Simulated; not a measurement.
# Charge state +1 of F_N in Si3N4 (P6_3/m), part 2 of 2

Aim: the structure, spin and electronic states of F_N in Si3N4 (P6_3/m) with charge +1. The model is a cell of 126 host atoms with 1 N taken out and 1 F put in.

Plane-wave PAW DFT, PBEsol; relaxation and single points of a defect supercell at fixed charge in a uniform background.

So far: The starting structure; Relaxation, PBEsol.

### 2. Relaxation, PBEsol (continued)

Level of this step: plane-wave PAW DFT, PBEsol; relaxation of all atoms of a defect supercell at fixed charge in a uniform background; PAW set soft_1.

Step by step:

```
step  energy less that of the first step (eV)  largest force component (eV/Å)
   1                                   0.0000                          7.1256
   2                                  -4.1937                          4.3899
   3                                  -6.6674                          0.8077
   4                                  -6.9436                          0.9995
   5                                  -7.1316                          0.6914
   6                                  -7.1976                          0.8911
   7                                  -7.3484                          0.5193
   8                                  -7.3360                          0.9060
   9                                  -7.4150                          0.3131
  10                                  -7.4223                          0.4029
  11                                  -7.4475                          0.3392
  12                                  -7.4909                          0.3867
  13                                  -7.4383                          0.6951
  14                                  -7.5198                          0.2881
  15                                  -7.5359                          0.0607
  16                                  -7.5377                          0.0334
  17                                  -7.5379                          0.0205
  18                                  -7.5382                          0.0035
```

Relaxation steps 8, 13 were tried and not accepted.

The atoms that moved most (Å, from the sites as typed, ahead of the random displacement, the mean shift of all atoms taken out):

```
 atom      dx      dy      dz  length
 Si56   0.017  -0.823  -0.038   0.824
  F83  -0.150  -0.296  -0.513   0.611
  N76   0.070   0.277   0.000   0.285
 Si52  -0.140  -0.056   0.004   0.151
  N74   0.020  -0.129  -0.056   0.142
Si101   0.006   0.104   0.065   0.123
  N62  -0.071  -0.079  -0.002   0.106
 Si59  -0.008   0.022  -0.102   0.105
```

The largest force component ends at 0.0035 eV/Å, within the tolerance of 0.02 eV/Å. The energy fell by 7.54 eV, counted from the randomly displaced start.

Neighbours of F83 at the end:

```
 atom  distance (Å)
 Si59         1.649
 Si56         2.335
Si101         2.445
  N41         2.479
  N74         2.548
  N62         2.604
  N66         2.767
  N71         2.832
 Si14         2.836
  N81         2.866
 Si44         2.891
```

Among the bonds that opened: Si101–F83 1.74 to 2.45 Å.

Among the atoms that came to bonding distance: Si56–Si52 2.56 Å (from 3.00).

### 3. Single point on the relaxed structure

Defect states can disperse in a cell of this size, so the energy is taken again at a 2×2×2 shifted mesh, on the relaxed structure. This run also reports how far each state near the gap is spread, and the spin density at the nuclei.

The sampling is now a 2×2×2 shifted mesh.

Input file qp1_M1.point/input.yaml:

```yaml
crystal:
  checkpoint: "../qp1_M1.relax.run"
  host: checkpoint
total_charge: 1
basis:
  ecutwfc: 420
  xc_grid: 2
hamiltonian:
  xc: pbesol
  pseudopotentials: { kind: paw, paw: { folder: soft_1 }, xc_functional: pbe }
kpoints:
  mp_grid: { grid: [2, 2, 2], shift: [0.5, 0.5, 0.5] }
magnetization:
  spin_polarized: true
  initial_magnetization: 1
  spin_locking: { lock_magnetization: hard }
scf:
  occupations: { method: fermi_dirac, width: 0.01 }
  max_iter: 100
output:
  forces: true
  eigenvalues: true
  charged_corrections:
    epsilon: [4.29, 4.29, 4.37]
    static_epsilon: [8.29, 8.29, 8.25]
    defect_position: [0.576408, 0.453208, 0.583333]
  eigenstates: { localisation: true }
  populations: true
  efg: {}
  band_densities: [{ bands: [v1, v1] }, { bands: [c1, c1] }]
  write_density: true
  write_potential: true
  volumetric_format: npy
  elf: true
checkpoint:
  read: "../qp1_M1.relax.run"
  write: "../qp1_M1.point.run"
  compress: false
  write_wavefunctions: false
  write_every: 100000
```

Run with:

```sh
dft run input.yaml --threads 8 --pin off --max-ram 22609MiB --backend cpu --events-out ev --progress --plain --runs-dir out
```

Numbers of over 12 decimals in the logs are rounded to 6 here.

What it wrote:

```text
[...]
crystal.checkpoint: the structure is that of <dir>, a `relax` run, at its step 18: its result, under pbesol at a charge of 1 e; 126 atoms read, 0 with a starting moment; crystal.structure_sha256 for this input is
[...]
Crystal: 126 atoms, lattice volume = 1318.628 Å³
Basis set: ecut = 420 eV, 25805 PW (Γ), exchange–correlation on 180×180×120 points (8 copies of the dense FFT grid, shifted against one another)
Bands: 415, of which v1, the nominal top of the filled ones, is band 289 counted from 1 (288 counted from 0)
Symmetry: 1 space group operations
[...]
k-points: 4 of 8 (time reversal used)
[...]
Starting moments: Σ|m| = 1 μB on 126 of 126 sites; this step starts from the density that it was given
[...]
iter 1 solved again at ethr=5.25e-8 eV; its pass at ethr=3.10e-3 eV (dr2=3.03e-4 eV) is discarded
[...]
SCF iter   5: F=-61391.095982 eV  HF=-61391.095982 eV  |F-HF|=2.52e-9  |Δ(HF+E_count)|=   2.16e-8  Δρ=2.30e-7 (↑2.28e-7 ↓2.30e-7)  dr2=3.16e-9  dr2_m=1.97e-11  M=1.000 μB ∫|m|=1.035 μB  ethr=3.77e-12  ⟨swp⟩=7.5  Hψ=16355  notcnv=0
SCF 1 converged in 5 iterations: F = -61391.095982 eV  dr2 = 3.16e-9
[...]
SCF converged after 5 iterations
Magnetization: 1.0000 μB (289.0000 up, 288.0000 down)
Absolute magnetization: 1.0368 μB (∫|ρ↑−ρ↓|, with the PAW one-centre terms)
[...]
Per-site moments (μB) at R_I (Å): [(2.1169264744728768e-5, 0.716257), (9.5224668494577e-6, 0.716217), (1.053911764819966e-5, 0.714286), [... 123 left out ...]
Free energy (F): -61391.095982 eV
[...]
Internal energy: -61391.095982 eV  (E = F + TS)
E sigma→0 (E₀):  -61391.095982 eV
Fermi energy:    10.477830 (↑ 11.126764, ↓ 9.519836) eV
[...]
--- Forces (eV/Å), atoms counted from 1 ---
  atom   1  Si    -0.00024993     0.00062112     0.00099075
  atom   2  Si     0.00037712    -0.00004853    -0.00136556
  [... 53 atoms left out ...]
  atom  56  Si     0.00124135    -0.00043068    -0.00369361
  [... 2 atoms left out ...]
  atom  59  Si    -0.00075953    -0.00224542     0.00154409
  [... 2 atoms left out ...]
  atom  62  N      0.00035449    -0.00026874    -0.00045361
  [... 3 atoms left out ...]
  atom  66  N     -0.00038895     0.00261803     0.00005946
  [... 14 atoms left out ...]
  atom  81  N     -0.00134007     0.00212584     0.00135399
  [... 1 atom left out ...]
  atom  83  F      0.00064480     0.00086564    -0.00089966
  [... 17 atoms left out ...]
  atom 101  Si     0.00178968    -0.00041691     0.00046818
  [... 14 atoms left out ...]
  atom 116  N     -0.00095112    -0.00139413    -0.00023586
  [... 6 atoms left out ...]
  atom 123  N      0.00156833     0.00006823    -0.00122182
  [... 1 atom left out ...]
  atom 125  N     -0.00067726    -0.00262752     0.00228539
  [... 1 atom left out ...]
  max |Σ_I F_I| component: 1.64e-5 eV/Å
--- PAW observables at the nuclei: V_zz in 10²¹ V/m², potentials from the cell's mean, atoms counted from 1 ---
  [... 110 lines on atoms farther from the defect left out ...]
  atom  56  Si V_zz =    +8.299418   η = 0.0942   by run symmetry: allowed
            electrostatic potential = -1359.018696 V   contact ρ = 12821.565493 e/Å³   contact ρ_s (e/Å³): all electrons +0.006134, valence +0.006646
  [... 4 lines on atoms farther from the defect left out ...]
  atom  59  Si V_zz =    +5.171741   η = 0.3864   by run symmetry: allowed
[...]
atom  62  N  V_zz =    -4.237068   η = 0.3814   by run symmetry: allowed
[...]
atom  66  N  V_zz =    -4.470551   η = 0.1022   by run symmetry: allowed
[...]
atom  81  N  V_zz =    -5.150948   η = 0.0626   by run symmetry: allowed
[...]
atom  83  F  V_zz =   +12.618274   η = 0.0393   by run symmetry: allowed
[...]
atom 101  Si V_zz =    +1.189375   η = 0.4146   by run symmetry: allowed
[...]
atom 116  N  V_zz =    -4.632968   η = 0.3287   by run symmetry: allowed
[...]
atom 123  N  V_zz =    -4.654009   η = 0.0504   by run symmetry: allowed
[...]
atom 125  N  V_zz =    -4.723320   η = 0.1532   by run symmetry: allowed
[...]
F Makov-Payne    = n/a  (the rows are of the electrons' constant alone; dft place-levels tells what screens the charge)
[...]
--- Band table (eV; the first three rows and the last of 8) ---
[...]
[... further k-points left out ...]
--- Löwdin populations: 126 sites ---
  site symbol       q [e]    m [muB]
     0     Si      2.6397     0.0001
     1     Si      2.6399    -0.0000
  [... 53 atoms left out ...]
    55     Si      2.6446     0.0034
  [... 2 atoms left out ...]
    58     Si      2.5590     0.0448
  [... 2 atoms left out ...]
    61      N      5.8864     0.0013
  [... 3 atoms left out ...]
    65      N      5.8982     0.0070
  [... 14 atoms left out ...]
    80      N      5.8909     0.0039
  [... 1 atom left out ...]
    82      F      7.4052     0.0628
  [... 17 atoms left out ...]
   100     Si      2.9800     0.6358
  [... 14 atoms left out ...]
   115      N      5.8863     0.0024
  [... 6 atoms left out ...]
   122      N      5.8815     0.0422
  [... 1 atom left out ...]
   124      N      5.8818     0.0224
  [... 1 atom left out ...]
  spilling = 0.014008 (of n_electrons = 577.000000)
--- Band densities, each state counted as filled ---
  window                                       electrons  max residual (eV)  cut levels
  bands: [v1, v1]                    1.000000 + 1.000000             2.1e-4           0
  bands: [c1, c1]                    1.000000 + 1.000000             1.1e-4           0
```

Elapsed: 5 min, on 8 threads of Arm Neoverse V2, shared host; peak memory 16 GiB.

The column dr2 measures how far the density is from self-consistency, as an energy; F and HF (Harris–Foulkes) agree once it is small.

Under PBEsol at a 2×2×2 shifted mesh the largest force component on this structure is 0.00 eV/Å.

States next to the filling edge at the first k-point, on the run's own zero (eigenstates.tsv). The participation number counts the atoms that a state is spread over, of 126; bands count from 0.

```
spin  band  energy (eV)  occupation  participation  largest share on  share
down   282        7.579        1.00           21.3              N106   0.09
down   283        7.625        1.00           61.0               N22   0.03
down   284        7.698        1.00           30.4               N24   0.08
down   285        7.774        1.00           32.3               N63   0.07
down   286        7.811        1.00           57.2              N105   0.05
down   287        7.885        1.00           41.0               N63   0.06
down   288       11.070        0.00            5.5             Si101   0.38
down   289       12.389        0.00           30.1              Si56   0.10
down   290       12.562        0.00           73.5              Si46   0.04
down   291       12.669        0.00           79.1              Si88   0.04
down   292       12.776        0.00          105.5              Si59   0.02
  up   283        7.622        1.00           60.6               N22   0.04
  up   284        7.685        1.00           33.5               N24   0.07
  up   285        7.771        1.00           32.1               N63   0.07
  up   286        7.805        1.00           58.6              N105   0.05
  up   287        7.880        1.00           39.0               N63   0.06
  up   288        9.886        1.00            4.7             Si101   0.41
  up   289       12.377        0.00           31.0              Si56   0.10
  up   290       12.559        0.00           74.1              Si46   0.05
  up   291       12.617        0.00           72.0              Si59   0.05
  up   292       12.748        0.00           95.2              Si56   0.03
  up   293       12.823        0.00           64.2              Si52   0.04
```

Under PBEsol at the first k-point of a 2×2×2 shifted mesh, the highest filled state is spin up, spread over 5 of 126 atoms, and the lowest empty one, 1.18 eV above it, is spin down, spread over 5 of 126 atoms.

Valence electrons by atom (Löwdin), nearest atoms first, with the excess over far atoms of the same element, which can also hold differences between inequivalent host sites (the log counts sites from 0):

```
 atom  distance from the centre (Å)  electrons  excess
  F83                          0.61      7.405       -
 Si59                          1.84      2.559  -0.080
Si101                          1.85      2.980   0.341
 Si56                          2.56      2.645   0.006
  N81                          2.78      5.891  -0.009
  N66                          2.82      5.898  -0.002
 N116                          2.84      5.886  -0.014
  N62                          2.89      5.886  -0.014
```

The largest moments in the atoms' spheres: Si101 0.12, F83 0.07, N108 0.05, N123 0.04, N125 0.03, N103 0.01 μB.

Isotropic hyperfine couplings from the contact spin densities (Fermi contact term with core polarisation, no dipolar part), the largest:

```
 atom  isotope  distance from the centre (Å)  contact spin density (e/Å³)  A (MHz)
  F83      19F                          0.61                         1.93   1203.3
Si101     29Si                          1.85                         6.85   -902.2
 Si96     29Si                          4.47                        0.289    -38.0
 Si17     29Si                          4.45                        0.209    -27.5
 N123      14N                          2.90                        0.506     24.2
 N108      14N                          2.94                        0.360     17.2
 N125      14N                          2.91                        0.327     15.7
 Si54     29Si                          3.32                        0.107    -14.0
 Si98     29Si                          3.35                       0.0731     -9.6
 Si12     29Si                          4.40                       0.0688     -9.1
```

Spin density in the ac plane at fractional y = 0.453, through the centre, with atoms of Si and N and F within 0.45 Å of it.

Ten even steps from '0' (0.00 e/Å³) to '9' (0.26 e/Å³), each cell a mean:
```
0000000000000000000001000000000000000
0000000000000000000000000000000000000
0000000000000000000012100000000000000
0000000000000000000000000000000000000
0000000000000000000000000000000000000
0000000000000000000012321000000000000
0000000000000000000124652000000000000
0000000000000000000013542100000000000
0000000000000000000001221000000000000
0000000000000000000011000000000000000
0000000000000000000099100000000000000
0000000000000000000024000000000000000
0000000000000000000000000000000000000
0000000000000000000000000000000000000
0000000000000000000000000000000000000
0000000000000000000000000000000000000
0000000000000000000000000000000000000
0000000000000000000000000000000000000
0000000000000000000000000000000000000
0000000000000000000000000000000000000
0000000000000000000000000000000000000
0000000000000000000000000000000000000
0000000000000000000000000000000000000
0000000000000000000000000000000000000
```
Columns run along a (13.2 Å), rows up along c (8.7 Å). Atoms in or near the plane, at fractional coordinates: Si at (0.35, 0.25), Si at (0.14, 0.08), N at (0.21, 0.25), N at (0.88, 0.25), N at (0.58, 0.24), Si at (0.35, 0.58), Si at (0.14, 0.42), N at (0.21, 0.58), N at (0.88, 0.58), F at (0.55, 0.52), Si at (0.35, 0.92), Si at (0.14, 0.75), N at (0.21, 0.92), N at (0.88, 0.92) and more.

ELF of down spins in the ac plane at fractional y = 0.453, through the centre, with atoms of Si and N and F within 0.45 Å of it. It is the smooth field of the valence electrons, not physical close to the nuclei.

Values, 13 rows by 16 columns, each cell a mean:
```
0.05 0.12 0.65 0.54 0.74 0.22 0.25 0.13 0.70 0.56 0.60 0.08 0.21 0.71 0.70 0.59
0.05 0.13 0.66 0.61 0.70 0.22 0.25 0.12 0.67 0.62 0.57 0.10 0.21 0.64 0.72 0.56
0.10 0.22 0.39 0.57 0.23 0.31 0.35 0.10 0.37 0.73 0.39 0.42 0.38 0.19 0.45 0.26
0.11 0.22 0.34 0.46 0.16 0.32 0.40 0.13 0.07 0.21 0.28 0.58 0.40 0.15 0.36 0.21
0.06 0.15 0.65 0.70 0.63 0.22 0.28 0.07 0.28 0.33 0.10 0.21 0.23 0.60 0.73 0.51
0.04 0.11 0.64 0.45 0.76 0.22 0.23 0.14 0.73 0.72 0.17 0.08 0.23 0.74 0.67 0.60
0.08 0.19 0.53 0.72 0.38 0.28 0.33 0.14 0.70 0.72 0.24 0.45 0.34 0.34 0.63 0.36
0.11 0.24 0.28 0.33 0.09 0.32 0.38 0.09 0.24 0.34 0.25 0.64 0.49 0.10 0.24 0.16
0.07 0.18 0.58 0.76 0.47 0.26 0.30 0.08 0.44 0.73 0.45 0.27 0.30 0.43 0.69 0.42
0.04 0.10 0.63 0.40 0.78 0.24 0.25 0.14 0.70 0.45 0.61 0.06 0.23 0.76 0.67 0.61
0.06 0.16 0.63 0.75 0.56 0.23 0.28 0.11 0.62 0.75 0.53 0.18 0.25 0.51 0.73 0.47
0.11 0.23 0.30 0.39 0.12 0.33 0.38 0.10 0.21 0.46 0.28 0.51 0.44 0.11 0.29 0.18
0.09 0.21 0.44 0.65 0.29 0.31 0.35 0.09 0.36 0.65 0.38 0.37 0.35 0.26 0.54 0.31
```
Columns run along a (13.2 Å), rows up along c (8.7 Å). Atoms in or near the plane, at fractional coordinates: Si at (0.35, 0.25), Si at (0.14, 0.08), N at (0.21, 0.25), N at (0.88, 0.25), N at (0.58, 0.24), Si at (0.35, 0.58), Si at (0.14, 0.42), N at (0.21, 0.58), N at (0.88, 0.58), F at (0.55, 0.52), Si at (0.35, 0.92), Si at (0.14, 0.75), N at (0.21, 0.92), N at (0.88, 0.92) and more.

ELF in the ac plane at fractional y = 0.453, through the centre, with atoms of Si and N and F within 0.45 Å of it. It is the smooth field of the valence electrons, not physical close to the nuclei.

Ten even steps from '0' (0.02) to '9' (0.87), each cell a mean:
```
0001279878841222103887896101125888983
0000278328952222104971586100137976884
0000279658951222104884796100126987984
0011269987632332102688984113223678862
0122136864213443100357763245521245531
0122232320013444200146653357630012210
0122124642013444200148986456520124420
0012159986422443100024786323322468851
0001279878841232100233233111125888973
0000278328952222003787410000138976984
0000278658941222005988830001136987983
0011269987622332006877841134323688862
0122136863113443104888731467521245531
0122232321013443101344322578730012210
0122124642113443100023332467631124420
0012159986422442101368873134422467751
0001279878841232003788995101225888983
0000278328952222104872586100138976884
0000279658941222004883696100136987984
0011269987632332102788995113323678862
0122136864213443101368863246521245531
0122232321013444200123322367630012210
0122124542013443100135542357631123420
0012159986422443101579984124322467851
```
Columns run along a (13.2 Å), rows up along c (8.7 Å). Atoms in or near the plane, at fractional coordinates: Si at (0.35, 0.25), Si at (0.14, 0.08), N at (0.21, 0.25), N at (0.88, 0.25), N at (0.58, 0.24), Si at (0.35, 0.58), Si at (0.14, 0.42), N at (0.21, 0.58), N at (0.88, 0.58), F at (0.55, 0.52), Si at (0.35, 0.92), Si at (0.14, 0.75), N at (0.21, 0.92), N at (0.88, 0.92) and more.

From the caveats of place-levels on the PBEsol run of this state at a 2×2×2 shifted mesh, each cut to its opening words:

- charge +1 (1 μB): the far atoms show a dipole or second moment of the defect's charge, for which the correction takes or leaves out 0.058 eV: further moments aren't read, and [...]
- charge +1 (1 μB): flagged: stability check not made

### 4. Summary of results

- charge: +1
- total moment: 1.00 μB, locked in the input
- energy gained in the first finished relaxation of this state as set up: 7.54 eV, from the randomly displaced start
- largest displacement from the ideal sites: 0.82 Å
- neighbours of F83: Si 1.65, Si 2.33, Si 2.45, N 2.48, N 2.55, N 2.60 Å
- move of F83 off its site: 0.61 Å
- highest filled state at the first k-point: spin up, spread over 5 of 126 atoms
- lowest empty state at the first k-point: 1.18 eV above it, spin down, spread over 5 of 126 atoms
- largest contact hyperfine coupling: 1203 MHz (19F, F83)

At charge +1 the cell relaxes by 7.54 eV from its start (a figure that depends in part on that start) in its first finished relaxation; after the last one (PBEsol) atoms stand up to 0.82 Å from the ideal sites; at the first k-point the highest filled state is spread over 5 of 126 atoms and the lowest empty one lies 1.18 eV above it. place-levels (PBEsol) holds charge +1 at 1 μB, and puts (+2/+1) at 2.23 eV (no change of the lowest state) and (+1/0) at 1.34 eV (no change of the lowest state) above the valence top, with a gap of 4.19 eV. The energy fell by 7.538 eV from the randomly displaced start; against the sites as typed, Si56 ends farthest off, by 0.82 Å, once the mean shift is taken out. F83 ends 0.61 Å from where it was put, so the defect's name tells the start alone. Against a neutral run at the same places, place-levels reads the difference in charge as narrow (1.35 Å where it is widest against the cell, wide from 1.51 Å); the carrier so read can be that of either run. Keep in mind: the images are only 8.7 Å apart; PBEsol makes the gap too small and tends to spread out bound carriers.

[Logs are printed without paths, hosts, clocks, repeated set-up lines and the standing remarks that a program may print on its own settings, such as how far it seeks lower states.]

[Hosts, paths, dates, database ids (printed as entryN), source tags and the programs' standing remarks are cut or masked in the printed files.]

[A defect's name tells the site on which it was built; relaxed atoms can leave that site.]

[For some hosts the program warned that the k-mesh of the response run may be too coarse for force constants and the static dielectric constant; such warnings are not shown here.]
